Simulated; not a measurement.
# ZnBr2 (model structure): accuracy against cost in an optics calculation

Which mesh, basis and number of bands does the spectrum of ZnBr2 (model structure) need?

Main program and level: unnamed code; DFT, PBE, plane-wave PAW, default files, scalar-relativistic, independent-particle optical response without local fields.

**1. Set-up**

The cell holds 3 atoms: 2 Br and 1 Zn. Cell: a = 3.718 Å, b = 3.718 Å, c = 29.575 Å, α = 90.0°, β = 90.0°, γ = 60.0°. All Mn replaced by Zn in a single layer of MnBr2. Vacuum lies along c. The height across the vacuum is the one that the program set for its solve, not the one typed.

**2. Relaxation**

The structure was built or cut out here, so it is relaxed before any spectrum is computed.

Input file input.yaml:

```yaml
crystal:
  lattice:
    - [3.71808924, 0.0, 0.0]
    - [1.85904461, 3.21995973, 0.0]
    - [0.0, 0.0, 19.00877751]
  atoms:
    - { symbol: Br, position: [0.66666667, 0.66666667, 0.42405312] }
    - { symbol: Br, position: [0.33333333, 0.33333333, 0.57594688] }
    - { symbol: Zn, position: [0.0, 0.0, 0.5] }
  periodic: [true, true, false]
kpoints:
  mp_grid: { grid: [7, 7, 1] }
scf:
  occupations: { method: fermi_dirac, width: 0.05 }
hamiltonian:
  xc: pbe
  pseudopotentials: { kind: paw }
output:
  forces: true
  stress: true
relax:
  f_tol: 0.02
  max_steps: 50
  cell: {}
```

Command:

```sh
$ dft run input.yaml --threads 4 --pin off --max-ram 8192MiB --backend cpu --events-out ev --progress --plain --runs-dir out
```

Numbers of over 12 decimals in the logs are rounded to 6 here.

Output:

```text
[...]
F+E_penalty+E_count = -8887.84861863 eV   max|allowed force component| = 1.031e-3 eV/Å   (the final SCF, on the basis selected at the relaxed cell)
  cell:  # Å, volume = 369.4587 Å³
    - [3.798026, 5.897630112593251e-9, 0]
    - [1.899013, 3.289187, 0]
    - [0, 0, 29.574629]
  atoms:
    - { symbol: Br, position: [0.666667, 0.666667, 0.271209] }
    - { symbol: Br, position: [0.333333, 0.333333, 0.371530] }
    - { symbol: Zn, position: [0, 0, 0.321370] }
[key lines of the parts left out:]
SCF converged after 7 iterations
Free energy (F): -8887.848619 eV
Fermi energy:    -5.295621 eV
P = ½ c Tr σ = 0.0004 N/m
```

It took 5.6 s on 4 threads of Arm Neoverse V1, shared host; peak memory 0.59 GiB; 19 s of CPU time.

The relaxation ends with a largest force component of 0.0010 eV/Å.

**3. Ground state and bands**

First the ground state: is it a metal or has it a gap?

Input file input.yaml:

```yaml
crystal:
  lattice:
    - [3.7980263215, 5.9e-09, 0.0]
    - [1.8990131557, 3.2891872816, 0.0]
    - [0.0, 0.0, 17.97]
  atoms:
    - { symbol: Br, position: [0.6666666667, 0.6666666667, 0.4174471381] }
    - { symbol: Br, position: [0.3333333333, 0.3333333333, 0.5825528619] }
    - { symbol: Zn, position: [0.0, 0.0, 0.5] }
kpoints:
  mp_grid: { grid: [7, 7, 1] }
  band_path:
    path:
      - [0.0, 0.0, 0.0]
      - [0.0, -0.5, 0.0]
      - [0.33333333, -0.33333333, 0.0]
      - [0.0, 0.0, 0.0]
    npoints: 16
scf:
  occupations: { method: fermi_dirac, width: 0.05 }
  n_extra_bands: 7
hamiltonian:
  xc: pbe
  pseudopotentials: { kind: paw }
output:
  forces: true
  stress: true
  populations: true
  write_bands: true
```

Output:

```text
[...]
Crystal: 3 atoms, lattice volume = 224.489 Å³
Basis set: ecut = 420 eV, 4405 PW (Γ), exchange–correlation on 54×54×250 points (8 copies of the dense FFT grid, shifted against one another)
Bands: 20, of which v1, the nominal top of the filled ones, is band 13 counted from 1 (12 counted from 0)
[...]
k-points: 8 of 49
[...]
SCF 1 converged in 8 iterations: F = -8887.848615 eV  dr2 = 2.08e-8
[...]
SCF converged after 8 iterations
Free energy (F): -8887.848615 eV
[...]
Fermi energy:    -1.715467 eV
[...]
```

Run time: 1.8 s. Hardware: 4 threads; peak memory 0.48 GiB; 6.6 s of CPU time.

There is a gap, 3.48 eV on the path, so no carriers' term is needed.

**4. Spectrum**

The spectrum is a sum over vertical transitions between filled and empty bands at the fixed density, so many empty bands are needed.

input.yaml, the sections that differ from step 3:

```yaml
kpoints:
  mp_grid: { grid: [7, 7, 1] }
scf:
  occupations: { method: fixed }
output:
  optics:
    e_range: [0, 15]
    de: 0.05
    sigma: 0.15
    nscf_kmesh: { grid: [18, 18, 1] }
    bands: { spectra_wanted_up_to: 15 }
# crystal, hamiltonian: as in step 3
```

Output:

```text
[...]
Crystal: 3 atoms, lattice volume = 224.489 Å³
Basis set: ecut = 420 eV, 4405 PW (Γ)
Bands: 17, of which v1, the nominal top of the filled ones, is band 13 counted from 1 (12 counted from 0)
[...]
k-points: 8 of 49
[...]
SCF 1 converged in 9 iterations: F = -8887.848773 eV  dr2 = 3.66e-13
[...]
SCF converged after 9 iterations
Free energy (F): -8887.848773 eV
[...]
Fermi energy:    -3.499654 eV
[...]
(head of the table of spectra)
# eps_inf(xx yy zz) = 2.372887 2.372887 2.178002
# eps_inf_bands = all
# eps_inf_summed_bands(xx yy zz) = 2.350434 2.350434 2.155308
# eps_inf_completed(xx yy zz) = 2.372887 2.372887 2.178002
# k_sum = mesh_cells
# eps2_relative_error = 0.0005
# eps_inf_relative_error = 0.0039
# f_sum_n_eff(xx yy zz) = 15.707028 15.707028 15.672658 of n_electrons = 26.000000
# f_sum_n_eff_momentum_only(xx yy zz) = 15.110496 15.110496 15.122830
# n_bands = 55
# n_bands_set_by = photon_energy
# valid_up_to_ev = 21.284489
# evaluated_top_ev = 37.600000
# all_electron_strengths = true
# band_completion = completed
# lanczos_steps = 8
# wanted_up_to_ev = 15.000000
# change_inside_cells = 0.0001 (estimated)
```

It took 22 s on 4 threads; peak memory 1.1 GiB; 85 s of CPU time.

The absorbance of the free sheet, E ∥ x or y has structure finer than the step of the table below, so its rows give means over 0.5 eV, whole bins alone (the curve runs from 0 to 15 eV). Peaks (eV: height): 5.20: 15.4, 6.60: 19.5, 8.15: 14.8, 9.15: 14.7, 10.05: 13.6.

Table of absorbance of the free sheet, E ∥ x or y by photon energy; means over each step:

| photon energy (eV) | absorbance of the free sheet, E ∥ x or y (%) |
| --- | --- |
| 3.0 | 2.3e-5 |
| 3.5 | 0.251 |
| 4.0 | 2.74 |
| 4.5 | 3.75 |
| 5.0 | 10.2 |
| 5.5 | 9.41 |
| 6.0 | 8.50 |
| 6.5 | 16.7 |
| 7.0 | 11.6 |
| 7.5 | 7.90 |
| 8.0 | 12.7 |
| 8.5 | 10.8 |
| 9.0 | 13.0 |
| 9.5 | 11.6 |
| 10.0 | 12.1 |
| 10.5 | 10.3 |
| 11.0 | 7.71 |
| 11.5 | 7.26 |
| 12.0 | 7.42 |
| 12.5 | 6.98 |
| 13.0 | 5.93 |
| 13.5 | 5.33 |
| 14.0 | 6.13 |
| 14.5 | 4.14 |

**5. K-mesh of the sum at mesh points**

A plain sum over mesh points converges slowly, because sharp features of the joint density of states are sampled at few places.

Edit input.yaml of step 4 so:

```diff
@@ -21,3 +21,4 @@
     sigma: 0.15
-    nscf_kmesh: { grid: [18, 18, 1] }
+    nscf_kmesh: { grid: [7, 7, 1] }
+    kdotp_interpolation: "off"
     bands: { spectra_wanted_up_to: 15 }
```

The other runs of the series differ from it in this setting alone.

| k-mesh of the sum at mesh points | static polarisability along x (Å) | against the last (%) | curve against the last (%) | time | memory (GiB) |
| --- | --- | --- | --- | --- | --- |
| 7×7×1 | 1.973 | +0.50 | 25.6 | 3.6 s | 0.45 |
| 9×9×1 | 1.965 | +0.07 | 18.4 | 4.5 s | 0.47 |
| 12×12×1 | 1.963 | +0.00 | 11.0 | 6.3 s | 0.53 |
| 16×16×1 | 1.963 | +0.00 | 6.8 | 9.2 s | 0.63 |
| 22×22×1 | 1.963 | +0.00 | 2.8 | 15 s | 0.85 |
| 29×29×1 | 1.963 | +0.00 | 0.0 | 23 s | 1.1 |

The curve's departure is the area between Im ε of a run and of the last, over the area under the last, as far as both reach. Times are for 4 threads of Arm Neoverse V1, shared host.

The absorbance of the free sheet has structure finer than the step of the table below, so its rows give means over 0.5 eV, whole bins alone (the curve runs from 0 to 15 eV). Peaks (eV: height): 7×7×1 5.15: 13.6, 6.50: 17.0, 7.55: 14.4, 7.95: 17.2, 8.85: 15.1, 9.20: 14.3, 10.10: 14.2; 16×16×1 5.20: 16.3, 6.60: 20.0, 8.15: 14.9, 9.15: 14.5, 10.05: 13.4; 29×29×1 5.20: 15.4, 6.60: 19.5, 8.15: 14.8, 9.15: 14.7, 10.05: 13.6.

The runs together. Table of absorbance of the free sheet by photon energy; means over each step:

| photon energy (eV) | 7×7×1 (%) | 16×16×1 (%) | 29×29×1 (%) |
| --- | --- | --- | --- |
| 3.0 | 0 | 0 | 2.2e-5 |
| 3.5 | 0.695 | 0.283 | 0.252 |
| 4.0 | 2.20 | 2.87 | 2.74 |
| 4.5 | 3.90 | 3.78 | 3.77 |
| 5.0 | 11.2 | 10.1 | 10.2 |
| 5.5 | 7.60 | 9.31 | 9.40 |
| 6.0 | 11.2 | 8.56 | 8.52 |
| 6.5 | 15.5 | 16.7 | 16.6 |
| 7.0 | 7.77 | 11.1 | 11.6 |
| 7.5 | 11.3 | 8.05 | 7.84 |
| 8.0 | 13.3 | 12.9 | 12.7 |
| 8.5 | 10.1 | 10.7 | 10.7 |
| 9.0 | 13.6 | 12.9 | 13.0 |
| 9.5 | 10.7 | 11.6 | 11.5 |
| 10.0 | 11.6 | 12.1 | 12.1 |
| 10.5 | 11.4 | 10.2 | 10.4 |
| 11.0 | 6.96 | 7.86 | 7.70 |
| 11.5 | 7.05 | 7.34 | 7.25 |
| 12.0 | 7.56 | 7.39 | 7.41 |
| 12.5 | 7.66 | 6.87 | 6.98 |
| 13.0 | 5.28 | 6.04 | 5.92 |
| 13.5 | 5.24 | 5.22 | 5.34 |
| 14.0 | 6.28 | 6.22 | 6.13 |
| 14.5 | 4.01 | 4.10 | 4.14 |

Even the cheapest run, 7×7×1, lies within 1 % of the last. The whole curve is within 5 % from 22×22×1 on.

**6. K-mesh with k·p interpolation**

Interpolation inside the mesh's cells should converge on much coarser meshes.

Edit input.yaml of step 5 so:

```diff
@@ -21,4 +21,3 @@
     sigma: 0.15
-    nscf_kmesh: { grid: [7, 7, 1] }
-    kdotp_interpolation: "off"
+    nscf_kmesh: { grid: [6, 6, 1] }
     bands: { spectra_wanted_up_to: 15 }
```

The other runs of the series differ from it in this setting alone.

| k-mesh with k·p interpolation | static polarisability along x (Å) | against the last (%) | main peak (eV) | curve against the last (%) | time | memory (GiB) |
| --- | --- | --- | --- | --- | --- | --- |
| 6×6×1 | 1.964 | +0.03 | 6.61 | 0.1 | 6.4 s | 0.7 |
| 9×9×1 | 1.963 | +0.01 | 6.61 | 0.1 | 10 s | 0.84 |
| 12×12×1 | 1.963 | -0.00 | 6.61 | 0.0 | 12 s | 0.98 |
| 18×18×1 | 1.963 | +0.00 | 6.61 | 0.1 | 22 s | 1.1 |
| 24×24×1 | 1.963 | +0.00 | 6.61 | 0.0 | 32 s | 1.3 |

Times are for 4 threads of Arm Neoverse V1, shared host.

The absorbance of the free sheet has structure finer than the step of the table below, so its rows give means over 0.25 eV, whole bins alone (the curve runs from 0 to 15 eV). Peaks (eV: height): 6×6×1 = 12×12×1 5.200: 15.4, 6.600: 19.5, 8.150: 14.8, 9.150: 14.7, 10.050: 13.6; 24×24×1 5.200: 15.4, 6.600: 19.5, 8.150: 14.8, 9.150: 14.7, 10.050: 13.6.

The runs together. Absorbance of the free sheet against photon energy; means over each step:

| photon energy (eV) | 6×6×1 = 12×12×1 (%) | 24×24×1 (%) |
| --- | --- | --- |
| 3.25 | 0.00182 | 0.00182 |
| 3.50 | 0.125 | 0.125 |
| 3.75 | 1.31 | 1.31 |
| 4.00 | 2.93 | 2.93 |
| 4.25 | 3.28 | 3.27 |
| 4.50 | 3.69 | 3.69 |
| 4.75 | 4.74 | 4.75 |
| 5.00 | 10.3 | 10.3 |
| 5.25 | 13.7 | 13.7 |
| 5.50 | 8.56 | 8.56 |
| 5.75 | 8.01 | 8.00 |
| 6.00 | 7.96 | 7.96 |
| 6.25 | 11.7 | 11.7 |
| 6.50 | 17.5 | 17.5 |
| 6.75 | 17.2 | 17.2 |
| 7.00 | 11.5 | 11.5 |
| 7.25 | 7.16 | 7.16 |
| 7.50 | 7.79 | 7.79 |
| 7.75 | 9.75 | 9.74 |
| 8.00 | 12.9 | 12.9 |
| 8.25 | 13.7 | 13.7 |
| 8.50 | 10.2 | 10.2 |
| 8.75 | 10.4 | 10.4 |
| 9.00 | 13.4 | 13.4 |
| 9.25 | 13.5 | 13.5 |
| 9.50 | 11.4 | 11.3 |
| 9.75 | 10.8 | 10.8 |
| 10.00 | 12.6 | 12.6 |
| 10.25 | 11.6 | 11.6 |
| 10.50 | 10.6 | 10.6 |
| 10.75 | 8.83 | 8.83 |
| 11.00 | 7.57 | 7.57 |
| 11.25 | 7.33 | 7.33 |
| 11.50 | 7.07 | 7.06 |
| 11.75 | 7.61 | 7.61 |
| 12.00 | 7.22 | 7.22 |
| 12.25 | 7.49 | 7.49 |
| 12.50 | 7.09 | 7.09 |
| 12.75 | 6.23 | 6.23 |
| 13.00 | 5.98 | 5.98 |
| 13.25 | 5.57 | 5.56 |
| 13.50 | 5.14 | 5.14 |
| 13.75 | 5.93 | 5.93 |
| 14.00 | 6.38 | 6.38 |
| 14.25 | 5.11 | 5.11 |
| 14.50 | 4.08 | 4.09 |
| 14.75 | 3.61 | 3.61 |

Even the cheapest run, 6×6×1, lies within 1 % of the last. The whole curve is within 5 % from 6×6×1 on.

**7. Number of bands**

Each empty band adds transitions at higher energy and a little to the static response.

Edit input.yaml of step 6 so:

```diff
@@ -21,3 +21,3 @@
     sigma: 0.15
-    nscf_kmesh: { grid: [6, 6, 1] }
-    bands: { spectra_wanted_up_to: 15 }
+    nscf_kmesh: { grid: [18, 18, 1] }
+    bands: { spectra_wanted_up_to: 6 }
```

The other runs of the series differ from it in this setting alone.

| number of bands | polarisability from the summed bands alone (angstrom) | against the last (%) | main peak (eV) | time | memory (GiB) |
| --- | --- | --- | --- | --- | --- |
| 23 bands | 1.761 | -9.94 | 6.61 | 15 s | 0.72 |
| 34 bands | 1.887 | -3.46 | 6.61 | 17 s | 0.87 |
| 55 bands | 1.931 | -1.22 | 6.61 | 22 s | 1.1 |
| 108 bands | 1.948 | -0.36 | 6.61 | 33 s | 1.2 |
| 195 bands | 1.955 | +0.00 | 6.61 | 63 s | 1.8 |

Times are for 4 threads of Arm Neoverse V1, shared host.

The runs together. Table of absorbance of the free sheet, 23 bands = 55 bands = 195 bands by photon energy; read off at these points:

photon energy (eV), absorbance of the free sheet, 23 bands = 55 bands = 195 bands (%) and a bar:
```
      3.2        0.0 
      3.4        0.0 
      3.6        0.3 
      3.8        1.7 ###
      4.0        3.0 #####
      4.2        3.2 #####
      4.4        3.4 #####
      4.6        4.0 ######
      4.8        4.9 #######
      5.0       10.3 ################
      5.2       15.4 ########################
      5.4        9.5 ###############
      5.6        8.2 #############
      5.8        7.9 ############
      6.0        7.7 ############
      6.2       10.5 ################
      6.4       15.0 #######################
      6.6       19.5 ##############################
      6.8       16.2 #########################
```

From 108 bands on, the result stays within 1 % of the last run, at 53 % of its time. With the program's estimate for the higher bands added, the runs give 1.963 to 1.964, so the estimate removes most of this error.

**8. Basis size**

The basis has to describe filled and empty states alike.

Edit input.yaml of step 7 so:

```diff
@@ -16,2 +16,4 @@
   pseudopotentials: { kind: paw }
+basis:
+  ecutwfc: 230.0
 output:
@@ -22,2 +24,2 @@
     nscf_kmesh: { grid: [18, 18, 1] }
-    bands: { spectra_wanted_up_to: 6 }
+    bands: { spectra_wanted_up_to: 15 }
```

The other runs of the series differ from it in this setting alone.

| basis size | static polarisability along x (Å) | against the last (%) | main peak (eV) | curve against the last (%) | time | memory (GiB) |
| --- | --- | --- | --- | --- | --- | --- |
| 230 eV | 1.912 | -2.62 | 6.73 | 10.7 | 11 s | 0.74 |
| 290 eV | 1.95 | -0.66 | 6.63 | 2.5 | 12 s | 0.8 |
| 360 eV | 1.963 | -0.00 | 6.61 | 0.2 | 18 s | 0.96 |
| 420 eV | 1.963 | +0.01 | 6.61 | 0.2 | 22 s | 1.1 |
| 520 eV | 1.963 | -0.00 | 6.61 | 0.1 | 30 s | 1.3 |
| 670 eV | 1.963 | +0.00 | 6.61 | 0.0 | 44 s | 1.4 |

Times are for 4 threads of Arm Neoverse V1, shared host.

From 290 eV on, the result stays within 1 % of the last run, at 27 % of its time. The whole curve is within 5 % from 290 eV on.

**9. K-mesh of the static perturbation run**

This series holds local fields and the functional's kernel, unlike the sums above. Perturbation theory needs no empty bands, but the field response converges with the mesh more slowly than the energy.

Input file input.yaml:

```yaml
crystal:
  lattice:
    - [3.7980263215, 5.9e-09, 0.0]
    - [1.8990131557, 3.2891872816, 0.0]
    - [0.0, 0.0, 17.97]
  atoms:
    - { symbol: Br, position: [0.6666666667, 0.6666666667, 0.4174471381] }
    - { symbol: Br, position: [0.3333333333, 0.3333333333, 0.5825528619] }
    - { symbol: Zn, position: [0.0, 0.0, 0.5] }
  periodic: [true, true, false]
kpoints:
  mp_grid: { grid: [5, 5, 1] }
scf:
  occupations: { method: fixed }
hamiltonian:
  xc: pbe
  pseudopotentials: { kind: paw }
dielectric:
  field_mesh: kpoints
```

The other runs of the series differ from it in this setting alone.

| k-mesh of the static perturbation run | static polarisability along x (Å) | against the last (%) | time | memory (GiB) |
| --- | --- | --- | --- | --- |
| 5×5×1 | 1.758 | -1.97 | 8.5 s | 0.72 |
| 6×6×1 | 1.779 | -0.81 | 11 s | 0.8 |
| 8×8×1 | 1.791 | -0.14 | 17 s | 0.96 |
| 11×11×1 | 1.794 | +0.00 | 28 s | 1.3 |

Times are for 4 threads of Arm Neoverse V1, shared host.

From 6×6×1 on, the result stays within 1 % of the last run, at 40 % of its time.

**10. Results**

| Property | Result |
| --- | --- |
| k-mesh of the sum at mesh points | 7×7×1 (1.973 Å, 3.6 s) |
| k-mesh with k·p interpolation | 6×6×1 (1.964 Å, 6.4 s) |
| number of bands | 108 bands (1.948 angstrom, 33 s) |
| basis size | 290 eV (1.950 Å, 12 s) |
| k-mesh of the static perturbation run | 6×6×1 (1.779 Å, 11 s) |

What this shows: Settings that hold the static response within 1 %: number of bands (summed bands alone): 108 bands; basis size: 290 eV; k-mesh of the static perturbation run: 6×6×1; k-mesh of the sum at mesh points: 7×7×1; k-mesh with k·p interpolation: 6×6×1. The static response is most sensitive to the number of bands (summed bands alone), where the cheapest run is off by 9.9 %. For the whole curve within 5 %: k-mesh of the sum at mesh points: 22×22×1; k-mesh with k·p interpolation: 6×6×1; basis size: 290 eV. Converging each setting alone doesn't prove that they hold together. Convergence concerns the numerics only. In the base spectrum excitons and phonon-assisted transitions are missing, and so are local fields; PBE gaps are as a rule too small, which pulls the onset down and the polarisability up. In the base run ε includes the program's bounded estimate of what the bands above those summed add. In the base run the cell is 18.0 Å high, and the in-plane polarisability is (ε − 1) times that height over 4π; a run in another cell uses its own height.

[Logs are printed without paths, hosts, clocks, repeated set-up lines and the standing remarks that a program may print on its own settings, such as how far it seeks lower states.]

[Hosts, paths, dates, database ids (printed as entryN), source tags and the programs' standing remarks are cut or masked in the printed files.]
